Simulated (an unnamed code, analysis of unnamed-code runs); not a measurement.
## Capture and optical transitions at V_O (site 1) in TaAlO4 (C2/m) (+1/0)

Aim: the energy curves of two charge states of V_O (site 1) in TaAlO4 (C2/m) along the line between their structures, and what follows for transitions and capture. Model: a cell of 144 host atoms with 1 O taken out, both states relaxed beforehand.

Calculated with the unnamed code; plane-wave PAW DFT, LDA; two charge states of a defect supercell on the line between their minima, with what follows for optical transitions and capture.

### 1. Set-up

The cell holds 143 atoms: 24 Ta, 24 Al and 95 O. Its edges and angles: a = 11.250 Å, b = 12.622 Å, c = 12.806 Å, α = 106.9°, β = 90.0°, γ = 107.3°. It derives from TaAlO4 (space group C2/m). Nearest the centre at fractional (0.314, 0.442, 0.567): Al15 at 1.72 Å, Ta85 at 1.83 Å, Ta1 at 2.23 Å, O79 at 2.50 Å, O12 at 2.50 Å, O21 at 2.61 Å, O5 at 2.79 Å, O52 at 2.79 Å.

Screening for the image-charge correction: ε∞ = principal values (3.66, 3.99, 4.06), ε0 = principal values (8.91, 10.89, 13.23), computed on the host (DFPT, PBEsol, on the LDA cell), and a cell off the functional's own equilibrium shifts the ionic part.

The cell's shortest repeat is 11.2 Å.

Found beforehand by place-levels on the two relaxed states: the level (+1/0) lies 2.59 eV above the valence top of a gap of 4.11 eV (LDA).

### 2. Charge 0 at its own minimum

This point is the zero of the line: the relaxed structure of the state that holds the electron.

cc1.q0.l0/input.yaml

```yaml
crystal:
  lattice:
    - [0.0, -11.24972198, 0.0]
    - [-12.05177286, 3.74990733, -0.00203299]
    - [3.90277822, 0.0, -12.1971294]
  atoms:
    - { symbol: Ta, position: [0.29836550607, 0.39502777221, 0.38469948007] }
    - { symbol: Ta, position: [0.03580112789, 0.10696064442, 0.11599819361] }
[... 1 atom line left out ...]
    - { symbol: Al, position: [0.06675996503, 0.20287409913, 0.41098434892] }
    - { symbol: O, position: [0.12009304925, 0.36043672503, 0.39989154821] }
[... 4 atom lines left out ...]
    - { symbol: O, position: [0.28715661482, 0.36130651447, 0.23694185034] }
[... 1 atom line left out ...]
    - { symbol: O, position: [0.24735693167, 0.24204519325, 0.43165778671] }
    - { symbol: Ta, position: [0.29812268909, 0.39424878475, 0.88355221851] }
[... 1 atom line left out ...]
    - { symbol: Al, position: [0.26950326684, 0.30807694293, 0.58927392055] }
[... 2 atom lines left out ...]
    - { symbol: O, position: [0.21534298944, 0.14581700988, 0.60168365818] }
[... 2 atom lines left out ...]
    - { symbol: O, position: [0.28790133737, 0.36367739368, 0.7361732568] }
    - { symbol: O, position: [0.08799387308, 0.26566322664, 0.57096283253] }
[... 8 atom lines left out ...]
    - { symbol: O, position: [0.01973286792, 0.55885406077, 0.43269963322] }
[... 5 atom lines left out ...]
    - { symbol: Ta, position: [0.03591428168, 0.6070139513, 0.61555187646] }
[... 3 atom lines left out ...]
    - { symbol: O, position: [0.21488012906, 0.63972927223, 0.60118404433] }
[... 6 atom lines left out ...]
    - { symbol: Ta, position: [0.63185276354, 0.39501852434, 0.38373219164] }
[... 2 atom lines left out ...]
    - { symbol: Al, position: [0.40177075282, 0.20260149896, 0.41072141222] }
    - { symbol: O, position: [0.45349640083, 0.3602331624, 0.39968167765] }
[... 6 atom lines left out ...]
    - { symbol: O, position: [0.57956596948, 0.23810446784, 0.42836052219] }
[... 2 atom lines left out ...]
    - { symbol: Al, position: [0.60070910065, 0.3003993175, 0.58939815073] }
[... 3 atom lines left out ...]
    - { symbol: O, position: [0.64957905668, 0.44314741094, 0.56633398426] }
[... 2 atom lines left out ...]
    - { symbol: O, position: [0.62051799091, 0.35941800186, 0.73662182007] }
    - { symbol: O, position: [0.42242333631, 0.26550183644, 0.57078314846] }
[... 4 atom lines left out ...]
    - { symbol: Al, position: [0.40022051219, 0.70109052345, 0.40981738634] }
[... 3 atom lines left out ...]
    - { symbol: O, position: [0.35264928222, 0.5583106233, 0.43468322608] }
[... 5 atom lines left out ...]
    - { symbol: Ta, position: [0.36728181598, 0.60197033899, 0.61390291244] }
[... 1 atom line left out ...]
    - { symbol: Al, position: [0.39945623621, 0.69855677575, 0.90760271984] }
[... 1 atom line left out ...]
    - { symbol: O, position: [0.54488902373, 0.63953946191, 0.60107048784] }
[... 1 atom line left out ...]
    - { symbol: O, position: [0.3525113936, 0.55770249317, 0.93365790663] }
    - { symbol: O, position: [0.37667120398, 0.63023622587, 0.76078057715] }
[... 1 atom line left out ...]
    - { symbol: O, position: [0.42058133555, 0.76192293619, 0.56744071452] }
[... 1 atom line left out ...]
    - { symbol: Ta, position: [0.96485967457, 0.39508346439, 0.38380198227] }
[... 10 atom lines left out ...]
    - { symbol: O, position: [0.91255846779, 0.23820469164, 0.42848507698] }
[... 2 atom lines left out ...]
    - { symbol: Al, position: [0.93281874451, 0.30045942679, 0.58946927584] }
[... 3 atom lines left out ...]
    - { symbol: O, position: [0.97913450848, 0.44321157055, 0.56640883267] }
[... 12 atom lines left out ...]
    - { symbol: O, position: [0.68632682686, 0.55879420534, 0.43265981395] }
[... 5 atom lines left out ...]
    - { symbol: Ta, position: [0.70220205828, 0.60693940404, 0.61547206514] }
[... 9 atom lines left out ...]
    - { symbol: O, position: [0.91274311988, 0.73811037385, 0.92888076354] }
  host:
    repeats: [3, 2, 2]
    atoms:
      - { symbol: Ta, position: [0.89406286, 0.78812572, 0.76801981] }
      - { symbol: Ta, position: [0.10593714, 0.21187428, 0.23198019] }
      # ... 10 more atoms of the perfect host
basis:
  ecutwfc: 420
  xc_grid: 2
hamiltonian:
  xc: lda
kpoints:
  mp_grid: { grid: [1, 1, 1] }
scf:
  occupations: { method: fermi_dirac, width: 0.01 }
  max_iter: 60
output:
  forces: true
  charged_corrections:
    epsilon: [[3.73, 0.0, 0.13], [0.0, 4.06, 0.0], [0.13, 0.0, 3.92]]
    static_epsilon: [[9.93, 0.0, 0.99], [0.0, 13.23, 0.0], [0.99, 0.0, 9.87]]
    defect_position: [0.31406, 0.44218, 0.56699]
  eigenvalues: true
checkpoint:
  read: "../q0.relax_smeared.run"
  write: "../cc1.q0.l0.run"
  compress: false
  write_wavefunctions: false
  write_every: 100000
```

Launch:

```sh
$ dft run input.yaml --threads 4 --pin off --max-ram 15073MiB --backend cpu --events-out ev --progress --plain --runs-dir out
```

Numbers of over 12 decimals in the logs are rounded to 6 here.

Log:

```text
[... repeated set-up lines and file paths are left out, and long positions are rounded to six places ...]
Engine: dft, aarch64-unknown-linux-gnu
Pseudopotentials: kind: paw
Pseudopotential: Ta, paw, valence charge 13, recommended cutoff 420 eV (normal), Ta.paw
Pseudopotential: Al, paw, valence charge 3, recommended cutoff 420 eV (normal), Al.paw
Pseudopotential: O, paw, valence charge 6, recommended cutoff 420 eV (normal), O.paw
Functional definition: SPW92
  exchange = slater_x
  correlation = pw_c
Crystal: 143 atoms, lattice volume = 1653.765 Å³
Basis set: ecut = 420 eV, 32329 PW (Γ), exchange–correlation on 160×180×180 points (8 copies of the dense FFT grid, shifted against one another)
Bands: 620, of which v1, the nominal top of the filled ones, is band 477 counted from 1 (476 counted from 0)
Symmetry: 1 space group operations
Space group: P1 (ITA 1), of the structure as read, at distance tolerance 1.2e-4 Å
k-points: 1
Non-local potential: Ta, projectors of the file, l = 0: 3, l = 1: 2, l = 2: 2, l = 3: 1
Non-local potential: Al, projectors of the file, l = 0: 2, l = 1: 2, l = 2: 1
Non-local potential: O, projectors of the file, l = 0: 2, l = 1: 2, l = 2: 1
PAW form: soft (Blöchl's): semilocal exchange-correlation on the pseudo side does not see the compensation charge
PAW frozen core: Ta, regenerated for the run's functional, and the local potential with it (the file was generated under x = pbe(κ = 0.804, μ = 0.219515), c = pbe(β = 0.066725))
PAW frozen core: Al, regenerated for the run's functional, and the local potential with it (the file was generated under x = pbe(κ = 0.804, μ = 0.219515), c = pbe(β = 0.066725))
PAW frozen core: O, regenerated for the run's functional, and the local potential with it (the file was generated under x = pbe(κ = 0.804, μ = 0.219515), c = pbe(β = 0.066725))
PAW one-centre angular grid: Ta, 590 points (default); XC on 64 Gauss nodes
PAW one-centre angular grid: Al, 110 points (default); XC on 64 Gauss nodes
PAW one-centre angular grid: O, 110 points (default); XC on 64 Gauss nodes
Initial density: read from a saved state, or passed on in memory by an earlier SCF of this step, an earlier step, the calling program or the single point that the run made first
Initial wavefunctions: those read from a saved state, or passed on in memory by an earlier step or the calling program
Functional: x = slater, c = lda
SCF iter   1: F=—  HF=-297630.728383 eV  |F-HF|=—  |Δ(HF+E_count)|=         —  Δρ=1.03e-6  dr2=2.83e-8  ethr=9.39e-12  ⟨swp⟩=4.0  Hψ=1509  notcnv=0
preconditioner: auto → Resta (q_TF=auto, 2.489 Å⁻¹)  ε∞=4.7  [insulator: Δε(μ)=1.560 eV  Ē_g=13.170 eV  σ=0.010 eV  W_gap=1.00  n_scr=426 (ndim 8)  ℏωp=25.2 eV  f_vac=0.089  D(μ)=0.00/eV (n_scr^D=0)  ε∞_Penn≈4.7]
SCF iter   2: F=-297630.728383 eV  HF=-297630.728383 eV  |F-HF|=3.67e-9  |Δ(HF+E_count)|=   1.86e-9  Δρ=6.41e-7  dr2=1.21e-8  ethr=2.97e-12  ⟨swp⟩=3.0  Hψ=1366  notcnv=0
SCF 1 converged in 2 iterations: F = -297630.728383 eV  dr2 = 1.21e-8
  greatest PAW one-centre occupation: 1.000 electrons in one spin orbital (limit 2), on the Ta atom at site 35 (counted from 0), in its partial waves of l = 0
SCF converged after 2 iterations
Free energy (F): -297630.728383 eV
Harris-Foulkes:  -297630.728383 eV  (|F-HF|=3.67e-9)
Internal energy: -297630.728383 eV  (E = F + TS)
E sigma→0 (E₀):  -297630.728383 eV
Fermi energy:    9.860682 eV
--- Per-component energies (eV) ---
  E_band       = -6360.415125
  E_kinetic    = 26086.743835
  E_local      = -65436.832334  (includes V_loc(G=0)·N_el)
  E_nonlocal   = 5489.378278
  E_hartree    = 24240.939998
  E_xc         = -13059.610686
  E_vxc        = -14489.107103  (∫ρ·V_xc dr)
  E_paw        = -220248.573651  (= ΣΔE_a)
  E_vpaw       = -6492.720084  (= ΣTr[D̂ρ^β])
  E_aug_tail   = 0.244455  (compensation charges beyond the density's cutoff)
  E_ewald      = -54719.776684
  E_core_change = 16.758405  (= ΣΔE_core)
  E_smearing   = -0.000000  (= −TS)
  E_closure    = -0.000000  (closes the sum)
  Σ components = -297630.728383   (vs F -297630.728383, Δ=0.00e0)
--- Forces (eV/Å), atoms counted from 1 ---
  atom   1  Ta     0.00064765     0.00006656     0.00248537
  atom   2  Ta    -0.00004006     0.00017167    -0.00019735
  [... 2 atoms left out ...]
  atom   5  O     -0.00113858    -0.00157226    -0.00130693
  [... 6 atoms left out ...]
  atom  12  O     -0.00064505     0.00013254    -0.00048312
  [... 2 atoms left out ...]
  atom  15  Al     0.00122996     0.00027486     0.00381615
  [... 5 atoms left out ...]
  atom  21  O     -0.00156960     0.00016592     0.00021850
  atom  22  O     -0.00023615    -0.00004222    -0.00012069
  [... 29 atoms left out ...]
  atom  52  O     -0.00080800     0.00145445    -0.00060469
  [... 26 atoms left out ...]
  atom  79  O      0.00158688     0.00043993    -0.00338257
  [... 5 atoms left out ...]
  atom  85  Ta    -0.00534246     0.00039755     0.00386085
  [... 6 atoms left out ...]
  atom  92  O      0.00043982    -0.00052210     0.00222075
  [... 51 atoms left out ...]
  max |Σ_I F_I| component: 1.54e-5 eV/Å
--- Band table (eV) ---
  k-point 0: bands = ["-60.1657", "-60.1622", "-60.1585", "-60.1554", [... 612 left out ...] "16.9702", "16.9787", "16.9957", "17.0408"]
```

Wall time 21 s (4 threads of Arm Neoverse V1, shared host); peak memory 2.6 GiB.

### 3. Single points along the line

The two minima differ in many coordinates; the straight line between them reduces these to one, along which both energy curves can be drawn. Points beyond both ends test how harmonic the wells are.

Structures on the straight line R(λ) = R₀ + λ (R₁ − R₀), with the centre of mass held: λ = 0 is the minimum of charge 0, λ = 1 that of charge +1. Each run starts from a saved state.

One of them, charge +1, moment 1, at λ = -0.5:

The input cc1.qp1_M1.lm0.5/input.yaml repeats cc1.q0.l0/input.yaml but for the atoms, which stand at λ = -0.5, and these sections:

```yaml
total_charge: 1
magnetization:
  spin_polarized: true
  initial_magnetization: 1
  spin_locking: { lock_magnetization: hard }
output:
  forces: true
  charged_corrections:
    epsilon: [[3.73, 0.0, 0.13], [0.0, 4.06, 0.0], [0.13, 0.0, 3.92]]
    static_epsilon: [[9.93, 0.0, 0.99], [0.0, 13.23, 0.0], [0.99, 0.0, 9.87]]
    defect_position: [0.31406, 0.44218, 0.56699]
checkpoint:
  read: "../qp1_M1.relax_smeared.run"
  write: "../cc1.qp1_M1.lm0.5.run"
  compress: false
  write_wavefunctions: false
  write_every: 100000
```

Log:

```text
[...]
Warning: checkpoint.read: the run can stay near the saved state's solution: 143 site(s) moved relative to the saved geometry (max |Δs| = 3.188e-2 fractional); [...]
[...]
Crystal: 143 atoms, lattice volume = 1653.765 Å³
Basis set: ecut = 420 eV, 32329 PW (Γ), exchange–correlation on 160×180×180 points (8 copies of the dense FFT grid, shifted against one another)
[...]
E_corr1          = +0.444723  (monopole, q²α_M/2ε̄L, of the cell on which ε is isotropic)
  F Makov-Payne    = n/a  (the rows are of the electrons' constant alone; dft place-levels tells what screens the charge)
  no potential alignment in this run, which stands beside a crystal: run the host's input off dft write-host-input, and read the two finished runs by dft place-levels (neither reads a slab, a wire or a sheet, whose cell leaves a vacuum)
--- Band table (eV) ---
[...]
[key lines of the parts left out:]
SCF converged after 11 iterations
Magnetization: 1.0000 μB (477.0000 up, 476.0000 down)
Free energy (F): -297638.270509 eV
Fermi energy:    6.996339 (↑ 7.952163, ↓ 6.975619) eV
```

It took 1.9 min on 4 threads; peak memory 4.6 GiB.

One of them, charge 0, at λ = -0.5:

The input cc1.q0.lm0.5/input.yaml has the atoms of cc1.qp1_M1.lm0.5/input.yaml; these sections differ:

```yaml
checkpoint:
  read: "../q0.relax_smeared.run"
  write: "../cc1.q0.lm0.5.run"
  compress: false
  write_wavefunctions: false
  write_every: 100000
```

Left out against it: total_charge and magnetization.

Log:

```text
[...]
Crystal: 143 atoms, lattice volume = 1653.765 Å³
Basis set: ecut = 420 eV, 32329 PW (Γ), exchange–correlation on 160×180×180 points (8 copies of the dense FFT grid, shifted against one another)
Bands: 620, of which v1, the nominal top of the filled ones, is band 477 counted from 1 (476 counted from 0)
Symmetry: 1 space group operations
[...]
k-points: 1
[...]
atom  22  O     -0.25539807    -0.18741129     0.01850503
  [... 29 atoms left out ...]
  atom  52  O     -0.09428885     0.44308957    -0.17640828
  [... 26 atoms left out ...]
  atom  79  O      0.60234480    -0.00028120    -0.34527083
  [... 5 atoms left out ...]
  atom  85  Ta    -1.21616201     0.00099049    -0.44506197
  [... 6 atoms left out ...]
  atom  92  O     -0.02373262    -0.00014570     0.57931404
  [... 51 atoms left out ...]
  max |Σ_I F_I| component: 1.12e-4 eV/Å
--- Band table (eV) ---
[...]
[key lines of the parts left out:]
SCF converged after 10 iterations
Free energy (F): -297630.524186 eV
Fermi energy:    9.258675 eV
```

Run time: 49 s. Hardware: 4 threads; peak memory 2.7 GiB.

All points, each state counted from its own lowest energy (eV):

| λ | Q (amu½ Å) | charge +1, moment 1 | charge 0 |
| --- | --- | --- | --- |
| -0.5 | -1.573 | 1.8080 | 0.2042 |
| -0.25 | -0.786 | 1.2593 | 0.0500 |
| 0 | 0.000 | 0.8089 | 0.0000 |
| 0.25 | 0.786 | 0.4577 | 0.0469 |
| 0.5 | 1.573 | 0.2053 | 0.1844 |
| 0.75 | 2.359 | 0.0522 | 0.4077 |
| 1 | 3.145 | 0.0000 | 0.7121 |
| 1.25 | 3.931 | 0.0527 | 1.0826 * |
| 1.5 | 4.718 | 0.2163 | 1.4855 * |

A star marks a point that may lie on another electronic state: levels at the Fermi energy are partly filled, the spin density has changed much against the state's minimum, or the energy drops under the curve of the other points.

The 18 points took 22 min together, 59 s each at the median.

On a common scale the upper curve is charge +1 with an electron at the conduction bottom, so its minimum is set 1.52 eV (gap less level) over that of charge 0.

### 4. The curves put together

Each curve is fitted by a parabola E = ½ Ω² Q² through its own minimum; ħΩ is the phonon energy of the one effective mode and S = relaxation energy / ħΩ its Huang–Rhys factor.

Starred points are left out of the fits.

ΔQ = 3.145 amu½ Å, ΔR = 0.426 Å, so the mode's mass is 54.5 amu. Point groups read at 0.1 Å tolerance: 1 (lower state), 1 (upper state).

| state | ħΩ (meV) | relaxation energy (eV) | S | largest miss of the parabola (meV) |
| --- | --- | --- | --- | --- |
| charge +1, moment 1 | 26.1 | 0.809 | 31.00 | 14.9 |
| charge 0 | 24.7 | 0.712 | 28.85 | 24.0 |

The fit is rough: for the lower state it misses by up to 24 meV, the two points next to the minimum give ħΩ = 26 meV, and relaxation energy and ΔQ alone give 25 meV.

Move from the lower to the upper state's minimum by atom:

| atom | x (Å) | y (Å) | z (Å) | size |
| --- | --- | --- | --- | --- |
| Al15 | 0.257 | 0.002 | -0.019 | 0.258 |
| Ta85 | -0.142 | -0.002 | -0.041 | 0.148 |
| O21 | -0.078 | 0.000 | 0.052 | 0.094 |
| O18 | 0.091 | 0.000 | -0.021 | 0.093 |
| O92 | -0.086 | 0.000 | -0.021 | 0.089 |
| Ta1 | -0.007 | 0.000 | 0.075 | 0.075 |
| O12 | -0.037 | -0.001 | -0.055 | 0.066 |
| Ta14 | 0.048 | 0.035 | -0.002 | 0.059 |
| Ta61 | 0.041 | -0.035 | -0.006 | 0.054 |
| Al3 | -0.003 | 0.001 | 0.053 | 0.053 |
| Al86 | -0.018 | -0.047 | -0.008 | 0.051 |
| O10 | -0.021 | 0.000 | 0.044 | 0.049 |

(Part 1 of 3 ends here.)

[Logs are printed without paths, hosts, clocks, repeated set-up lines and the standing remarks that a program may print on its own settings, such as how far it seeks lower states.]

[Hosts, paths, dates, database ids (printed as entryN), source tags and the programs' standing remarks are cut or masked in the printed files.]

[For some hosts the program warned that the k-mesh of the response run may be too coarse for force constants and the static dielectric constant; such warnings are not shown here.]
